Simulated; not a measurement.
# One crystal, many levels of theory: MoSe2 (P6_3/mmc), part 2 of 2

Aim: the gap of MoSe2 (P6_3/mmc) at several levels of theory on one structure, with the time that each takes.

Density functionals, hybrids and G0W0, plane waves, PAW. Known limits of the many-body steps: finite bands, screening cutoff and k mesh; no spin-orbit coupling in G0W0.

So far. Step 5 (PBE0 on the 6×6×2 mesh): Over mesh and listed points the gap is 2.010 eV, from k = Γ to k = (0.200, 0.200, 0.000). The least direct gap found is 2.509 eV, at k = (0.333, 0.333, 0.000). On the 6×6×2 mesh alone the same run gives 2.028 eV, so that mesh misses an edge of PBE0: 2.028 − 2.010 = +0.018 eV. PBE0 against HSE06: 2.010 − 1.351 = +0.659 eV, with the same mesh, files and cutoff, and both edges at the same k points.

The database entry behind the starting cell has ideal inner coordinates that were not refined, so it need not match the best structure at ambient conditions.

In doubt: masses and optical values from hybrid runs of this build are listed as unsure (steps 7, 8), which bears on the screening that GW takes from such a start.

### Step 7. G0W0@HSE06, 6×6×2 mesh, 956 empty bands, screening to 230 eV

This step: G0W0 on HSE06, plane waves, PAW.

input.yaml

```yaml
crystal:
  lattice:
    - [3.288, 0.0, 0.0]
    - [-1.644, 2.8474915276, 0.0]
    - [0.0, 0.0, 12.9]
  atoms:
    - { symbol: Mo, position: [0.3333333333, 0.6666666667, 0.25] }
    - { symbol: Mo, position: [0.6666666667, 0.3333333333, 0.75] }
    - { symbol: Se, position: [0.3333333333, 0.6666666667, 0.6224950393] }
    - { symbol: Se, position: [0.6666666667, 0.3333333333, 0.1224950393] }
    - { symbol: Se, position: [0.3333333333, 0.6666666667, 0.8775049607] }
    - { symbol: Se, position: [0.6666666667, 0.3333333333, 0.3775049607] }
kpoints:
  mp_grid: { grid: [6, 6, 2] }
hamiltonian:
  xc: hse06
scf:
  occupations: { method: fixed }
gw:
  n_empty_bands: 956
  ecut_chi: 230.0
  qp_bands: [v2, c2]
  qp_kpoints: band_edges
  screening: { model: contour_deformation }
```

Run with:

```
$ dft run input.yaml --threads 3 --pin off --max-ram 92160MiB --backend cuda --events-out ev --progress --plain --runs-dir out --devices 1 --max-vram 13GiB  # rebuilt from the run's record
```

Numbers of over 12 decimals in the logs are rounded to 6 here.

The program printed:

```text
GPUs: using 1 of 1 available (devices: 1).
[...]
GPU FFT provider: cuFFT
GPU libraries: cuBLAS 13.8.2, cuFFT 12.4.0, cuSOLVER 12.3.4
Crystal: 6 atoms, lattice volume = 120.777 Å³
Basis set: ecut = 420 eV, 2395 PW (Γ)
Bands: 56, of which v1, the nominal top of the filled ones, is band 46 counted from 1 (45 counted from 0)
Symmetry: 24 space group operations
[...]
k-points: 14 of 72
[...]
1    47     15.2903   -13.5612    -4.2851   -17.7053  0.7665    15.1497    15.1494  root
     1    48     15.2903   -13.5612    -4.2851   -17.7053  0.7665    15.1497    15.1494  root
[...]
13    45     11.6843   -18.7833     0.1700   -18.5785  0.7586    11.6495    11.6495  root
    13    46     11.6843   -18.7833     0.1700   -18.5785  0.7586    11.6495    11.6495  root
    13    47     13.6554   -15.7929    -3.9854   -19.8181  0.7502    13.6952    13.6951  root
    13    48     13.6554   -15.7929    -3.9854   -19.8181  0.7502    13.6952    13.6951  root
[key lines of the parts left out:]
Free energy (F): -31802.283851 eV
Fermi energy:    12.153985 eV
```

Run time: 5.6 min. Hardware: 1 × NVIDIA H100 80GB HBM3 (shared by 6 runs) with 3 threads of AMD EPYC 7R13 (Zen 3), shared host; peak memory 4.1 GiB; 7.9 min of CPU time.

Numbers from this step:

```
bands summed                                    : 1002
RPA ε∞ on this mesh (eigenvalues)               : 6.022, 12.74, 12.74
plane waves in the screening matrix             : 925
G0W0 gap over the corrected points              : 1.366 eV
k of the valence top                            : 0, 0, 0
k of the conduction bottom                      : 0.1667, 0.1667, 0
starting gap on the mesh                        : 1.369 eV
Z at the valence top                            : 0.7611
Z at the conduction bottom                      : 0.7713
least direct G0W0 gap over the corrected points : 1.927 eV
```

Over 12 of 14 irreducible mesh points the G0W0 gap is 1.366 eV, from k = Γ to k = (0.167, 0.167, 0.000). The HSE06 gap of this run on the mesh is 1.369 eV. The two states that bound the G0W0 gap lie that far apart at the start, so the correction of the gap is 1.366 − 1.369 = −0.003 eV. G0W0@HSE06 against G0W0@LDA with 1002 bands: 1.366 − 1.149 = +0.217 eV, with the same mesh, files and cutoffs, and both edges at the same k points.

### Step 8. G0W0@PBE0, 6×6×2 mesh, 956 empty bands, screening to 230 eV

This step: G0W0 on PBE0, plane waves, PAW.

input.yaml: that of step 7 with these lines changed.

```diff
@@ -15,3 +15,3 @@
 hamiltonian:
-  xc: hse06
+  xc: pbe0
 scf:
```

The program printed:

```text
GPUs: using 1 of 1 available (devices: 1).
[...]
GPU FFT provider: cuFFT
GPU libraries: cuBLAS 13.8.2, cuFFT 12.4.0, cuSOLVER 12.3.4
Crystal: 6 atoms, lattice volume = 120.777 Å³
Basis set: ecut = 420 eV, 2395 PW (Γ)
Bands: 56, of which v1, the nominal top of the filled ones, is band 46 counted from 1 (45 counted from 0)
Symmetry: 24 space group operations
[...]
k-points: 14 of 72
[...]
1    47     15.6469   -13.5517    -4.2020   -17.3441  0.7845    15.2393    15.2374  root
     1    48     15.6469   -13.5517    -4.2020   -17.3441  0.7845    15.2393    15.2374  root
[...]
13    45     11.3473   -18.7799     0.1314   -18.8875  0.7777    11.5860    11.5864  root
    13    46     11.3473   -18.7799     0.1314   -18.8875  0.7777    11.5860    11.5864  root
    13    47     13.9809   -15.7695    -3.9110   -19.4558  0.7698    13.7566    13.7561  root
    13    48     13.9809   -15.7695    -3.9110   -19.4558  0.7698    13.7566    13.7561  root
[key lines of the parts left out:]
Free energy (F): -31801.212985 eV
Fermi energy:    11.823128 eV
```

It took 3.4 min on 1 × NVIDIA H100 80GB HBM3 (shared by 6 runs) with 3 threads; peak memory 4.1 GiB.

Numbers from this step:

```yaml
bands_summed: 1002
rpa_eps_infinity_on_this_mesh_eigenvalues: 5.468, 10.89, 10.89
plane_waves_in_the_screening_matrix: 925
g0w0_gap_over_the_corrected_points: 1.492 eV
k_of_the_valence_top: 0, 0, 0
k_of_the_conduction_bottom: 0.1667, 0.1667, 0
starting_gap_on_the_mesh: 2.028 eV
z_at_the_valence_top: 0.7798
z_at_the_conduction_bottom: 0.7886
least_direct_g0w0_gap_over_the_corrected_points: 2.050 eV
```

Over 12 of 14 irreducible mesh points the G0W0 gap is 1.492 eV, from k = Γ to k = (0.167, 0.167, 0.000). The PBE0 gap of this run on the mesh is 2.028 eV. The two states that bound the G0W0 gap lie that far apart at the start, so the correction of the gap is 1.492 − 2.028 = −0.536 eV. G0W0@PBE0 against G0W0@HSE06 with 1002 bands: 1.492 − 1.366 = +0.126 eV, with the same mesh, files and cutoffs, and both edges at the same k points. The program's warnings for this run: coarse exchange mesh.

### Step 9. The ladder

Each gap is the least one over the points named; times are wall times on shared hosts, not benchmarks. A G0W0 time includes the run's own self-consistent start. Runs with listed points see these and the mesh alone, so an edge that moves elsewhere is missed. Rows marked * are further runs, not shown as steps, whose inputs differ from the G0W0 step on the same start in the columns given; solver thresholds can differ too.

```tsv
level	mesh	files, cutoff	bands summed, screening	points	gap (eV)	valence top	conduction bottom	least direct gap (eV)	time
LDA	12×12×2	soft_2 PAW, 420 eV	-	mesh and path	0.805	Γ	(0.200, 0.200, 0.000)	1.411	9.2 s
LDA+SOC	12×12×2	soft_2 PAW, 420 eV	-	mesh and listed points	0.794	Γ	(0.200, 0.200, 0.000)	1.359	7.5 s
HSE06	6×6×2	soft_2 PAW, 420 eV	-	mesh and listed points	1.351	Γ	(0.200, 0.200, 0.000)	1.853	25 s
PBE0	6×6×2	soft_2 PAW, 420 eV	-	mesh and listed points	2.010	Γ	(0.200, 0.200, 0.000)	2.509	27 s
G0W0@LDA*	6×6×2	soft_2 PAW, 420 eV	203, 69 eV	12 of 14 irreducible mesh points	1.044	Γ	(0.167, 0.167, 0.000)	1.761	14 s
G0W0@LDA*	6×6×2	soft_2 PAW, 420 eV	490, 138 eV	12 of 14 irreducible mesh points	1.118	Γ	(0.167, 0.167, 0.000)	1.773	35 s
G0W0@LDA	6×6×2	soft_2 PAW, 420 eV	1002, 230 eV	12 of 14 irreducible mesh points	1.149	Γ	(0.167, 0.167, 0.000)	1.770	97 s
G0W0@HSE06	6×6×2	soft_2 PAW, 420 eV	1002, 230 eV	12 of 14 irreducible mesh points	1.366	Γ	(0.167, 0.167, 0.000)	1.927	5.6 min
G0W0@PBE0	6×6×2	soft_2 PAW, 420 eV	1002, 230 eV	12 of 14 irreducible mesh points	1.492	Γ	(0.167, 0.167, 0.000)	2.050	3.4 min
```

### Step 10. Outcome

| Quantity | Value |
| --- | --- |
| LDA, over mesh and path | 0.805 eV |
| LDA+SOC, over mesh and listed points | 0.794 eV |
| HSE06, over mesh and listed points | 1.351 eV |
| PBE0, over mesh and listed points | 2.010 eV |
| G0W0@LDA (1002 bands, 6×6×2), over 12 of 14 irreducible mesh points | 1.149 eV |
| G0W0@HSE06, over 12 of 14 irreducible mesh points | 1.366 eV |
| G0W0@PBE0, over 12 of 14 irreducible mesh points | 1.492 eV |
| known limits | finite bands, screening cutoff and k mesh; no spin-orbit coupling in G0W0 |

**Reading.** The rows run from 0.794 eV (LDA+SOC) to 2.010 eV (PBE0). They differ in mesh, bands and screening cutoff of G0W0 and the points over which the gap was sought as well as in level, so only pairs that share these are like for like. LDA+SOC against LDA: 0.794 − 0.805 = −0.011 eV, with the same mesh, set of files (read in its fully relativistic form for the spin-orbit run) and cutoff, and both edges at the same k points. The spin-orbit run sees mesh and listed points alone, so its gap is an upper bound: the coupling can move an edge off these points, and the change over the zone, its sign included where it is small, is not known. PBE0 against HSE06: 2.010 − 1.351 = +0.659 eV, with the same mesh, files and cutoff, and both edges at the same k points. G0W0@HSE06 against G0W0@LDA with 1002 bands: 1.366 − 1.149 = +0.217 eV, with the same mesh, files and cutoffs, and both edges at the same k points. G0W0@PBE0 against G0W0@HSE06 with 1002 bands: 1.492 − 1.366 = +0.126 eV, with the same mesh, files and cutoffs, and both edges at the same k points. G0W0@LDA (1002 bands, 6×6×2) moves the gap of its own start on the mesh by 1.149 − 0.811 = +0.338 eV, between the same two levels. Over mesh and path, LDA puts the conduction bottom at k = (0.200, 0.200, 0.000), where no G0W0 correction was computed. The G0W0 gap over the whole zone is therefore not known from this run; at its settings it can only be equal to or under the 1.149 eV found, and no correction is carried over from another point. For the start itself the gap is 0.805 eV over mesh and path and 0.811 eV on the mesh of the G0W0 run, in runs that differ in mesh (12×12×2 and 6×6×2). G0W0@HSE06 moves the gap of its own start on the mesh by 1.366 − 1.369 = −0.003 eV, between the same two levels. Over mesh and listed points, HSE06 puts the conduction bottom at k = (0.200, 0.200, 0.000), where no G0W0 correction was computed. The G0W0 gap over the whole zone is therefore not known from this run; at its settings it can only be equal to or under the 1.366 eV found, and no correction is carried over from another point. For the start itself the gap is 1.351 eV over mesh and listed points and 1.369 eV on the mesh of the G0W0 run. G0W0@PBE0 moves the gap of its own start on the mesh by 1.492 − 2.028 = −0.536 eV, between the same two levels. Over mesh and listed points, PBE0 puts the conduction bottom at k = (0.200, 0.200, 0.000), where no G0W0 correction was computed. The G0W0 gap over the whole zone is therefore not known from this run; at its settings it can only be equal to or under the 1.492 eV found, and no correction is carried over from another point. For the start itself the gap is 2.010 eV over mesh and listed points and 2.028 eV on the mesh of the G0W0 run. What spin-orbit coupling does to the G0W0 levels was not computed, so no sum with the G0W0 gap is formed. For G0W0@LDA: from 203 bands and 69 eV to 1002 bands and 230 eV the gap moves by 1.149 − 1.044 = +0.105 eV (rung by rung 1.044, 1.118, 1.149 eV); bands and screening cutoff rise together, so their parts are not told apart. A line in one over the bands through the two highest rungs gives 1.149 + (1.149 − 1.118) × 490 / (1002 − 490) = 1.179 eV, and through the pair below 1.118 + (1.118 − 1.044) × 203 / (490 − 203) = 1.170 eV. The two agree within 0.03 eV and the same two states bound the gap in each rung, so 1.179 eV is taken as an estimate of the limit on this mesh. The other G0W0 rows are shown at one basis each (1002 bands), so their distance from the limit is not known here. For G0W0@PBE0: the program's warnings for this run: coarse exchange mesh. The G0W0 runs are scalar-relativistic. No pair of G0W0 runs that differ in the mesh alone is shown (6×6×2 is a supercell whose nearest images lie 20 Å apart), so the error from the mesh is not known here. G0W0@LDA runs of this series with other atomic data on the same mesh, not shown as steps, give 1.164 eV (hard PAW, 580 eV, 1463 bands, screening to 299 eV); where bands and cutoffs differ too, the part of the files is not isolated.

[Paths, hosts, dates, memory and timing lines, banners, echoed tables and standing remarks are left out of the program output.]

[Logs are printed without paths, hosts, clocks, repeated set-up lines and the standing remarks that a program may print on its own settings, such as how far it seeks lower states.]

[Runs of the session that timed out or met a known fault of the program may be left out.]

[Cells called generated may have been cut or substituted from an entry of the Crystallography Open Database or the Materials Project.]

[Hosts, paths, dates, database ids (printed as entryN), source tags and the programs' standing remarks are cut or masked in the printed files.]

[Where an RPA ε∞ is given, it is that of the G0W0 mesh and is not shown converged in it. Names of k-points follow the symmetry that the program found, which can be lower than the space group named. Band edges on a path are those of the sampled points; other points can move an edge, and change direct to indirect where valleys lie close.]

[Hybrid gaps are those of their k-mesh and are not shown converged in it.]
